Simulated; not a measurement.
# FeAgO2: exchange against strain, a fit and a prediction

One exchange coupling of FeAgO2 was computed for several values of isotropic strain. Fit a simple law to all rows but one, and predict the row left out.

Calculated with an electronic-structure code; PBEsol with U = 4.5 eV on Fe d; plane-wave spin-polarised DFT, collinear, PAW, exchange couplings from one run's states; PAW set soft_1.

In doubt: couplings from runs with rigid moments are approximate, which bears on exchange couplings and what follows from them.

### Step 1. Starting point

It takes space group R-3m (No. 166, trigonal). The conventional cell has a = 3.039 Å, b = 3.039 Å, c = 18.590 Å, α = 90.00°, β = 90.00°, γ = 120.00°. Fe has 6 O at 2.04 Å nearest. Nearest to Ag lie 2 O at 2.07 Å. Nearest to O lie 3 Fe at 2.04 Å and 1 Ag at 2.07 Å. Farther neighbours and most contacts between anions are not listed.

As a file:

```cif
data_structure
_symmetry_space_group_name_H-M 'P 1'
_symmetry_Int_Tables_number 1
_cell_length_a 6.4403
_cell_length_b 12.8806
_cell_length_c 12.5169
_cell_angle_alpha 13.647
_cell_angle_beta 23.868
_cell_angle_gamma 27.295
_cell_volume 99.13
loop_
_atom_site_label
_atom_site_type_symbol
_atom_site_fract_x
_atom_site_fract_y
_atom_site_fract_z
_atom_site_occupancy
Fe1 Fe 0.50000 0.00000 0.50000 1
Fe2 Fe 0.50000 0.50000 0.50000 1
Ag3 Ag 0.00000 0.00000 0.00000 1
Ag4 Ag 0.00000 0.50000 0.00000 1
O5 O 0.11120 0.00000 0.11120 1
O6 O 0.11120 0.50000 0.11120 1
O7 O 0.88880 0.00000 0.88880 1
O8 O 0.88880 0.50000 0.88880 1
```

### Step 2. The reference run

File input.yaml:

```yaml
crystal:
  lattice:
    - [1.51955, 0.8773126015, 6.1966666667]
    - [-3.0391, 1.754625203, 12.3933333334]
    - [-1.51955, -0.8773126016, 12.3933333334]
  atoms:
    - { symbol: Fe, position: [0.5, 0.0, 0.5], spin: 3.9 }
    - { symbol: Fe, position: [0.5, 0.5, 0.5], spin: -3.9 }
    - { symbol: Ag, position: [0.0, 0.0, 0.0] }
    - { symbol: Ag, position: [0.0, 0.5, 0.0] }
    - { symbol: O, position: [0.1112, 0.0, 0.1112] }
    - { symbol: O, position: [0.1112, 0.5, 0.1112] }
    - { symbol: O, position: [0.8888, 0.0, 0.8888] }
    - { symbol: O, position: [0.8888, 0.5, 0.8888] }
magnetization:
  spin_polarized: true
kpoints:
  mp_grid: { grid: [10, 5, 10] }
  band_path:
    path:
      - [0.0, 0.0, 0.0]
      - [0.0, -0.5, 0.0]
      - [0.5, 0.5, 1.0]
      - [0.5, 1.0, 1.0]
      - [0.0, 0.0, 0.0]
      - [0.5, 0.5, 0.5]
      - [0.5, 0.0, 0.5]
    npoints: 11
hamiltonian:
  xc: pbesol
  hubbard:
    sites: [{ species: Fe, l: d, u_eff: 4.5, starting_ns: occupation_matrices }]
    projectors: ortho-atomic
  pseudopotentials: { kind: paw, paw: { folder: soft_1 }, xc_functional: pbe }
scf:
  occupations: { method: fermi_dirac, width: 0.05 }
  lower_state_search: "off"
output:
  write_bands: true
  eigenstates:
    nscf_kmesh: { grid: [10, 5, 10] }
    top_band: c94
    exchange_couplings: { magnetic: [{ species: Fe }], moments: rigid }
checkpoint:
  read: ground.run
```

Launch:

```sh
dft run input.yaml --threads 4 --pin off --max-ram 8192MiB --backend cpu --events-out ev --progress --plain --runs-dir out
```

Numbers of over 12 decimals in the logs are rounded to 6 here.

Output:

```text
[...]
k-point 1 ↑: bands = [... 43 lower, 9.6049, 9.8821, 10.9349, 11.4005, 12.7759, 13.1562, 13.3607, 13.7628, ... 11 higher]
  k-point 2 ↑: bands = [... 43 lower, 9.6175, 9.9239, 10.6191, 11.1920, 12.9875, 13.2857, 13.3247, 13.6871, ... 11 higher]
  k-point 155 ↓: bands = [... 43 lower, 10.1863, 10.4972, 10.8540, 11.3452, 13.1396, 13.1966, 13.4025, 13.7617, ... 11 higher]
Occupation matrices written to <dir>
[key lines of the parts left out:]
SCF converged after 19 iterations
Magnetization: -0.0000 μB (47.0000 up, 47.0000 down)
Free energy (F): -26178.342508 eV
Fermi energy:    12.130397 eV
```

Wall time 2.3 min (4 threads of Intel Xeon Platinum 8124M at 3.00GHz (Skylake/Cascade Lake), shared host); peak memory 3.1 GiB; 8.3 min of CPU time.

The state is antiferromagnetic, the couplings are taken by the formula for rigid moments, and E = −Σ J_ij e_i·e_j over ordered pairs of unit vectors. The series follows the Fe–Fe pairs at 3.04 Å that are the strongest in this run. The other runs scale the cell and the atoms with it by 1 + ε, without relaxing, and converge the same order anew.

### Step 3. The series

| strain ε (%) | J (meV) | mean-field temperature (K) | largest moment (μB) | cheapest rotation on the mesh | gap |
| --- | --- | --- | --- | --- | --- |
| -4 | -10.83 | 229 | 3.82 | negative | open |
| -2 | -9.282 | 199 | 3.87 | negative | open |
| -1 | ? | ? | ? | ? | ? |
| 0 | -8.079 | 177 | 3.91 | negative | open |
| +2 | -7.128 | 158 | 3.95 | negative | open |
| +4 | -6.374 | 144 | 3.98 | negative | open |

The cheapest rotation is the lowest energy of a small turn of the moments; a negative one marks a state that is not the lowest by its couplings. Wanted: J at strain ε = -1 %.

### Step 4. The fit

J is a net of several terms, and no law is assured; as a first guess try a power of the distance, |J| ∝ d^(−n), a straight line of ln|J| against ln(1 + ε): ln|J| = a + b ln(1 + ε), with n = −b.

| x = ln(1 + ε) | y = ln\|J\| | x − x̄ | y − ȳ | fit |
| --- | --- | --- | --- | --- |
| -0.04082 | 2.382 | -0.0404 | 0.279 | 2.371 |
| -0.02020 | 2.228 | -0.0198 | 0.125 | 2.234 |
| 0 | 2.089 | 4.0e-4 | -0.0139 | 2.101 |
| 0.01980 | 1.964 | 0.0202 | -0.139 | 1.969 |
| 0.03922 | 1.852 | 0.0396 | -0.251 | 1.841 |

With x̄ = -4.00e-4 and ȳ = 2.103, least squares gives b = Σ(x − x̄)(y − ȳ)/Σ(x − x̄)² = -6.622 and a = ȳ − b x̄ = 2.101. At x = -0.01005 the line gives y = 2.167, so J = -8.73 meV.

### Step 5. Results

- J predicted by the fit: -8.73 meV
- J of the withheld run: -8.65 meV
- mean-field temperature of the withheld run: 187 K
- largest moment of the withheld run: 3.89 μB
- its cheapest rotation and gap: negative, open

What this shows: The fit predicts -8.73 meV, and the withheld run gave -8.65 meV: a miss of 1.0 %. The line holds the rows used within 2 % of J. The mean exponent is n = 6.6; between neighbouring rows it runs from 5.8 to 7.5. In 6 of the 6 runs the program gave no Tyablikov temperature (state not lowest). In every row the state is not the lowest by its own couplings, so another order may lie lower. At -4 and -2 another pair is stronger than the one followed. Where the cheapest rotation is negative the state is not the lowest by its own couplings, or nearly so, and the mean-field temperature can be that of another order; the fit is made on J alone. At constrained moments the reference run gives -2.23 meV for these pairs.

What this leaves open: Computed site moments are counted inside spheres whose size follows the cell. Couplings at rigid moments can miss size and sign. Atoms were strained with the cell and not relaxed. Temperatures are mean-field values for classical spins, which lie above the model's own transition. Against total energies, these couplings put the other orders at 1.5 meV («antiferro q=(0,0,1/2) +−», self-consistent 2.1), 67 meV («antiferro q=(1/2,1/2,1/2) +−», self-consistent 19) and 79 meV («ferro +», self-consistent 27) a magnetic atom above «antiferro q=(0,1/2,1/2) +−» (free energies at a smearing of 0.05 eV; pairs out to 11.2 Å, the last 1 Å of which moves the sums by up to 0.14 meV; q in fractions of the reciprocal vectors of the smallest cell). The cell is a database entry; whether it is the phase that this substance takes at low temperature was not checked, so the results belong to this structure alone. The program's own search for lower states was off in the run that this rests on.

[Logs and program files are shortened in this print: banners, set-up blocks, solver, clock and traceback lines can be left out without a mark of their own.]

[Logs are printed without paths, hosts, clocks, repeated set-up lines and the standing remarks that a program may print on its own settings, such as how far it seeks lower states.]

[Hosts, paths, dates, database ids (printed as entryN), source tags and the programs' standing remarks are cut or masked in the printed files.]

[Where a cell is said to come from a database of computed structures, the database is the Materials Project.]
